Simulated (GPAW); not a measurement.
# Se K-edge XANES of TaSe2 (R-3m), part 3 of 3

Aim: the near-edge shape at the Se K edge of TaSe2 (R-3m), and what the core hole does to it.

GPAW 26.7.0; X-ray absorption from dipole matrix elements to empty bands, plane-wave PAW LDA.

So far. Step 3 (Spectrum without a core hole, Se atom 2): Main maxima below 30 eV (height): 1.4 eV (0.97), 4.4 eV (1.12), 11.4 eV (1.36), 17.6 eV (0.85) and 25.8 eV (0.83). A K edge sees empty p states; the first features are Se p mixed into the empty d states of the Ta neighbours, and the broad ones above probably into the cations' higher empty bands. Step 5 (Spectrum with XCH, Se atom 2): Main maxima below 30 eV (height): 3.8 eV (1.16), 10.4 eV (1.40), 16.8 eV (0.82) and 22.0 eV (0.93). 

The database entry behind the starting cell has ideal inner coordinates that were not refined, so it need not match the best structure at ambient conditions.

## Step 8: Supercell without a hole, the energy reference

Level of this step: plane-wave PAW DFT, LDA, self-consistent field (GPAW).

The cell, mesh and cutoff change for the next run, so it gets a reference energy of its own.

scf.py

```python
import numpy as np
from ase import Atoms
from ase.parallel import parprint, paropen
from gpaw import GPAW, PW, FermiDirac, Mixer, MixerDif, setup_paths
from gpaw.test import gen
setup_paths.insert(0, '.')
gen('Se', name='nch1s', xcname='LDA', corehole=(1, 0, 0), write_xml=True)
from gpaw.mpi import world
world.barrier()

atoms = Atoms('Ta4Se8',
    cell=[[-3.437, 5.95305863, 0],
     [-3.437, -5.95305863, 0],
     [0, 3.96870575, 6.40333333]],
    scaled_positions=[[0, 0, 0],
     [0, 0.5, 0],
     [0.5, 0.5, 0],
     [0.5, 0, 0],
     [0.25, 0.75, 0.25],
     [0.25, 0.25, 0.25],
     [0.75, 0.25, 0.25],
     [0.75, 0.75, 0.25],
     [0.75, 0.25, 0.75],
     [0.75, 0.75, 0.75],
     [0.25, 0.75, 0.75],
     [0.25, 0.25, 0.75]],
    pbc=True)
atoms.calc = calc = GPAW(legacy_gpaw=True, mode=PW(600), xc='LDA', setups={4: 'nch1s'},
    kpts={'size': (3, 3, 3), 'gamma': True}, occupations=FermiDirac(0.1),
    charge=0, mixer=Mixer(0.1, 5, 50), maxiter=150,
    convergence={'density': 0.0001}, txt='scf.txt')
energy = atoms.get_potential_energy() + calc.get_reference_energy()
ef = calc.get_fermi_level()
out = dict(energy=energy, fermi=ef, forces=atoms.get_forces().tolist())
parprint(f'all-electron energy {energy:.4f} eV, Fermi level {ef:.4f} eV')
ev = np.array([[calc.get_eigenvalues(k, s) for k in range(len(calc.get_ibz_k_points()))] for s in range(calc.get_number_of_spins())])
out['homo'], out['lumo'], out['counts'] = ev[ev < ef].max(), ev[ev > ef].min(), sorted(set((ev < ef).sum((0, 2)).tolist()))
out['filled'] = (ev[:, 0] < ef).sum(1).tolist()
import json
with paropen('out.json', 'w') as f:
    json.dump(out, f)
```

Started as:

```
$ OMP_NUM_THREADS=1 mpirun -n 4 gpaw python scf.py
```

Numbers of over 12 decimals in the logs are rounded to 6 here.

The log of the run:

```text
Input parameters:
  convergence: {density: 0.0001}
  kpts: {gamma: True,
         size: (3, 3, 3)}
  maxiter: 150
  mixer: {backend: pulay,
          beta: 0.1,
          method: separate,
          nmaxold: 5,
          weight: 50}
  mode: {ecut: 600.0,
         name: pw}
  occupations: {fixmagmom: False,
                name: fermi-dirac,
                width: 0.1}
  setups: {4: nch1s}

Initialize ...

[...]
4s(2) :    -0.642093     1.095786
*s    :     0.357907
4p(4) :    -0.244602     1.027373
*p    :     0.755398
*d    :     0.000000
--------------------------------

Diagonalizing with gridspacing h=0.050

state   all-electron     PAW
-------------------------------
4s:      -0.642093    -0.642657
4p:      -0.244602    -0.244988
*d:                    0.040490
*f:                    0.073581
-------------------------------
all-electron energy -2223913.1713 eV, Fermi level 7.7032 eV
[key lines of the parts left out:]
Converged after 16 iterations.
Dipole moment: (0.000000, 0.000000, 0.000000) |e|*Ang
Free energy:    -86.648818
Fermi level: 7.70319
```

It took 48 s on 4 MPI ranks of Intel Xeon Platinum 8559C (Emerald Rapids), shared host; peak memory 0.31 GiB; 3.2 min of CPU time.

Reference energy: -2223913.171 eV with the cores included.

## Step 9: Spectrum with XCH, Se atom 2

A test of how far the result depends on this setting.

Changed against the first core-hole run: cutoff (eV) to 600.

xas.py

```python
import numpy as np
from ase import Atoms
from ase.parallel import parprint, paropen
from gpaw import GPAW, PW, FermiDirac, Mixer, MixerDif, setup_paths
from gpaw.test import gen
setup_paths.insert(0, '.')
gen('Se', name='fch1s', xcname='LDA', corehole=(1, 0, 1), write_xml=True)
from gpaw.mpi import world
world.barrier()

atoms = Atoms('Ta4Se8',
    cell=[[-3.437, 5.95305863, 0],
     [-3.437, -5.95305863, 0],
     [0, 3.96870575, 6.40333333]],
    scaled_positions=[[0, 0, 0],
     [0, 0.5, 0],
     [0.5, 0.5, 0],
     [0.5, 0, 0],
     [0.25, 0.75, 0.25],
     [0.25, 0.25, 0.25],
     [0.75, 0.25, 0.25],
     [0.75, 0.75, 0.25],
     [0.75, 0.25, 0.75],
     [0.75, 0.75, 0.75],
     [0.25, 0.75, 0.75],
     [0.25, 0.25, 0.75]],
    pbc=True)
atoms.calc = calc = GPAW(legacy_gpaw=True, mode=PW(600), xc='LDA', setups={4: 'fch1s'},
    kpts={'size': (3, 3, 3), 'gamma': True}, occupations=FermiDirac(0.1),
    charge=-1, mixer=Mixer(0.1, 5, 50), maxiter=150,
    convergence={'density': 0.0001}, txt='scf.txt')
energy = atoms.get_potential_energy() + calc.get_reference_energy()
ef = calc.get_fermi_level()
out = dict(energy=energy, fermi=ef, forces=atoms.get_forces().tolist())
parprint(f'all-electron energy {energy:.4f} eV, Fermi level {ef:.4f} eV')
ev = np.array([[calc.get_eigenvalues(k, s) for k in range(len(calc.get_ibz_k_points()))] for s in range(calc.get_number_of_spins())])
out['homo'], out['lumo'], out['counts'] = ev[ev < ef].max(), ev[ev > ef].min(), sorted(set((ev < ef).sum((0, 2)).tolist()))
out['filled'] = (ev[:, 0] < ef).sum(1).tolist()

from ase.units import Ha
from gpaw.xas import dipole_matrix_elements
nb = int(calc.get_number_of_electrons() / 2) + 178
top, nb = nb, nb + 8 + nb // 12
nscf = calc.fixed_density(kpts={'size': (4, 4, 4), 'gamma': True}, nbands=nb,
    convergence={'bands': top, 'eigenstates': 1e-5}, maxiter=60, txt='nscf.txt')
cell = atoms.cell.array
ops = [cell.T @ U.T @ np.linalg.inv(cell.T) for U in nscf.wfs.kd.symmetry.op_scc]
E = np.arange(-6, 34, 0.1)
fwhm = np.interp(E, [4, 25], [2.33, 3.5])
Y, X, zero, highest = 0, 0, 1e9, 1e9
for spin in range(nscf.get_number_of_spins()):
    wfs = nscf.wfs
    A = dipole_matrix_elements(wfs.setups[4])
    eps = np.zeros((wfs.kd.nibzkpts, nb))
    d = np.zeros((3, A.shape[1], wfs.kd.nibzkpts, nb), complex)
    for kpt in wfs.kpt_u:
        if kpt.s == spin and 4 in kpt.P_ani:
            eps[kpt.k] = kpt.eps_n * Ha
            d[:, :, kpt.k] = (kpt.weight * wfs.nspins / 2) ** 0.5 * np.inner(A, kpt.P_ani[4])
    world.sum(eps)
    world.sum(d)
    T = np.einsum('amkn,bmkn->abkn', d, d.conj()).real
    T = sum(np.einsum('ai,ijkn,bj->abkn', R, T, R) for R in ops) / len(ops)
    empty = eps > ef
    zero, highest = min(zero, eps[empty].min()), min(highest, eps[:, top - 1].min())
    lines = [(eps, T, empty)] if spin == 0 else lines + [(eps, T, empty)]
for eps, T, empty in lines:
    f = np.einsum('aakn->akn', T).reshape(3, -1)
    x = eps.ravel() - zero
    w = np.interp(x, E, fwhm) / 2.35482
    g = np.exp(-0.5 * ((E[:, None] - x) / w) ** 2) / (w * (2 * np.pi) ** 0.5)
    Y = Y + (f * empty.ravel()) @ g.T
    X = X + (f * ~empty.ravel()) @ g.T
out.update(E=E.round(2).tolist(), xas=Y.tolist(), xes=X.tolist(), zero=zero, valid=highest - zero, nk=len(eps), nb=nb)
for i in range(0, len(E), 10):
    parprint(f'{E[i]:7.2f}', *(f'{v:10.3e}' for v in Y[:, i]))
import json
with paropen('out.json', 'w') as f:
    json.dump(out, f)
```

Started as:

```
$ OMP_NUM_THREADS=1 mpirun -n 4 gpaw python xas.py
```

The log of the run:

```text
Input parameters:
  charge: -1
  convergence: {density: 0.0001}
  kpts: {gamma: True,
         size: (3, 3, 3)}
  maxiter: 150
  mixer: {backend: pulay,
          beta: 0.1,
          method: separate,
          nmaxold: 5,
          weight: 50}
  mode: {ecut: 600.0,
         name: pw}
  occupations: {fixmagmom: False,
                name: fermi-dirac,
                width: 0.1}
  setups: {4: fch1s}

Initialize ...

[...]
*p    :     0.350513
*d    :     0.000000
--------------------------------

Diagonalizing with gridspacing h=0.050

state   all-electron     PAW
-------------------------------
4s:      -1.105925    -1.106630
4p:      -0.649487    -0.650084
*d:                   -0.134651
*f:                   -0.017877
-------------------------------
all-electron energy -2211242.2273 eV, Fermi level 7.8003 eV
[...]
32.00  9.383e-08  9.383e-08  1.026e-07
  33.00  9.492e-08  9.492e-08  9.741e-08
[key lines of the parts left out:]
Converged after 18 iterations.
Dipole moment: (0.000000, -0.550303, -0.264545) |e|*Ang
Free energy:    -96.893571
Fermi level: 7.80035
```

It took 5.7 min on 4 MPI ranks; peak memory 0.74 GiB.

| E (eV) | first run | this run |
| --- | --- | --- |
| -2.0 | 0.01 | 0.01 |
| -1.0 | 0.13 | 0.13 |
| 0.0 | 0.47 | 0.47 |
| 1.0 | 0.82 | 0.82 |
| 2.0 | 0.91 | 0.91 |
| 3.0 | 1.06 | 1.06 |
| 4.0 | 1.16 | 1.16 |
| 5.0 | 1.07 | 1.07 |
| 6.0 | 1.03 | 1.03 |
| 7.0 | 1.03 | 1.03 |
| 8.0 | 1.12 | 1.12 |
| 9.0 | 1.28 | 1.28 |
| 10.0 | 1.39 | 1.39 |
| 11.0 | 1.38 | 1.38 |
| 12.0 | 1.21 | 1.21 |
| 13.0 | 0.97 | 0.97 |
| 14.0 | 0.82 | 0.82 |
| 15.0 | 0.79 | 0.79 |
| 16.0 | 0.81 | 0.81 |
| 17.0 | 0.82 | 0.82 |
| 18.0 | 0.80 | 0.80 |
| 19.0 | 0.78 | 0.78 |
| 20.0 | 0.82 | 0.82 |
| 21.0 | 0.89 | 0.89 |
| 22.0 | 0.93 | 0.93 |
| 23.0 | 0.89 | 0.89 |
| 24.0 | 0.84 | 0.84 |
| 25.0 | 0.84 | 0.84 |
| 26.0 | 0.90 | 0.90 |
| 27.0 | 0.95 | 0.95 |
| 28.0 | 0.96 | 0.96 |
| 29.0 | 0.95 | 0.95 |
| 30.0 | 0.98 | 0.98 |
| 31.0 | 1.05 | 1.05 |
| 32.0 | 1.09 | 1.09 |

The scaled spectrum changes by 0 % r.m.s. The highest intensity below 24 eV stays at 10.4 eV.

The photon energy of the zero moves by -0.00 eV.

## Step 10: With and without the hole

Both curves are counted from their own zero, so only the shift of weight within the empty states shows.

| E (eV) | no hole | XCH |
| --- | --- | --- |
| -2.0 | 0.03 | 0.01 |
| -1.0 | 0.20 | 0.13 |
| 0.0 | 0.59 | 0.47 |
| 1.0 | 0.93 | 0.82 |
| 2.0 | 0.93 | 0.91 |
| 3.0 | 0.91 | 1.06 |
| 4.0 | 1.09 | 1.16 |
| 5.0 | 1.07 | 1.07 |
| 6.0 | 0.95 | 1.03 |
| 7.0 | 0.98 | 1.03 |
| 8.0 | 1.05 | 1.12 |
| 9.0 | 1.16 | 1.28 |
| 10.0 | 1.27 | 1.39 |
| 11.0 | 1.35 | 1.38 |
| 12.0 | 1.33 | 1.21 |
| 13.0 | 1.17 | 0.97 |
| 14.0 | 0.95 | 0.82 |
| 15.0 | 0.79 | 0.79 |
| 16.0 | 0.78 | 0.81 |
| 17.0 | 0.84 | 0.82 |
| 18.0 | 0.85 | 0.80 |
| 19.0 | 0.81 | 0.78 |
| 20.0 | 0.78 | 0.82 |
| 21.0 | 0.77 | 0.89 |
| 22.0 | 0.79 | 0.93 |
| 23.0 | 0.81 | 0.89 |
| 24.0 | 0.82 | 0.84 |
| 25.0 | 0.83 | 0.84 |
| 26.0 | 0.83 | 0.90 |
| 27.0 | 0.81 | 0.95 |
| 28.0 | 0.79 | 0.96 |
| 29.0 | 0.80 | 0.95 |
| 30.0 | 0.86 | 0.98 |
| 31.0 | 0.96 | 1.05 |
| 32.0 | 1.03 | 1.09 |

With each curve scaled to its own mean, the area from −2 to 6 eV with the hole is 6.1 against 6.2, and the centre of weight from −1 to 20 eV moves by -0.1 eV (first and strongest maxima below 20 eV: 1.4 eV (0.97), 4.4 eV (1.12) and 11.4 eV (1.36) without the hole, 3.8 eV (1.16), 10.4 eV (1.40) and 16.8 eV (0.82) with it), a small effect on these measures.

## Step 11: Outcome

- absorber and edge: Se K, atom 2 of the ground-state input (counted from 1)
- surroundings: 3 Ta at 2.55 Å (pyramidal, site symmetry 3m)
- highest intensity below 24 eV: 10.4 eV above the zero, height 1.40

**Reading.** The Se K edge of atom 2, with 3 Ta at 2.55 Å (pyramidal, site symmetry 3m), has its highest intensity of the first 24 eV at 10.4 eV above the zero, 1.4 times the mean level of the first 20 eV (Gaussian full width 2.33 eV up to 4 eV, rising linearly to 3.5 eV at 25 eV). With each curve scaled to its own mean, the area from −2 to 6 eV with the hole is 6.1 against 6.2, and the centre of weight from −1 to 20 eV moves by -0.1 eV (first and strongest maxima below 20 eV: 1.4 eV (0.97), 4.4 eV (1.12) and 11.4 eV (1.36) without the hole, 3.8 eV (1.16), 10.4 eV (1.40) and 16.8 eV (0.82) with it), a small effect on these measures. A cell with holes 3.4 Å apart changes the curve by 11 % r.m.s. (11 % after the best shift). Changing the cutoff (eV) to 600 alters the shape by 0 % r.m.s., so this setting is converged. At the Se K edge of atom 2 polarisation matters most near 5.6 eV, where the curves differ by 0.7 on this scale. The script folds with a Gaussian, whereas the core hole's own line is a Lorentzian, so the onset is too steep and the first peak too high. The primitive cell holds an odd number of electrons, so a spin-paired run has to come out metallic; that is right for a metal, but some such compounds are magnetic or distorted insulators. Lifetime broadening is put in by hand, and intensities beyond about 20 eV depend on it and on the partial waves. The structure is a published determination, not relaxed.

[Banner, clock and machine lines of the logs are left out without a mark of their own.]

[Logs are printed without paths, hosts, clocks, repeated set-up lines and the standing remarks that a program may print on its own settings, such as how far it seeks lower states.]

[Hosts, paths, dates, database ids (printed as entryN), source tags and the programs' standing remarks are cut or masked in the printed files.]

[Lists of maxima count a maximum above −3 eV only where it reaches 4 % of the highest in the window and stands out from its surroundings by 2 % of it (1.5 % where it reaches 55 %); shoulders and weaker maxima are passed over, and of the rest the first, up to two pre-edge ones and the few strongest are named.]
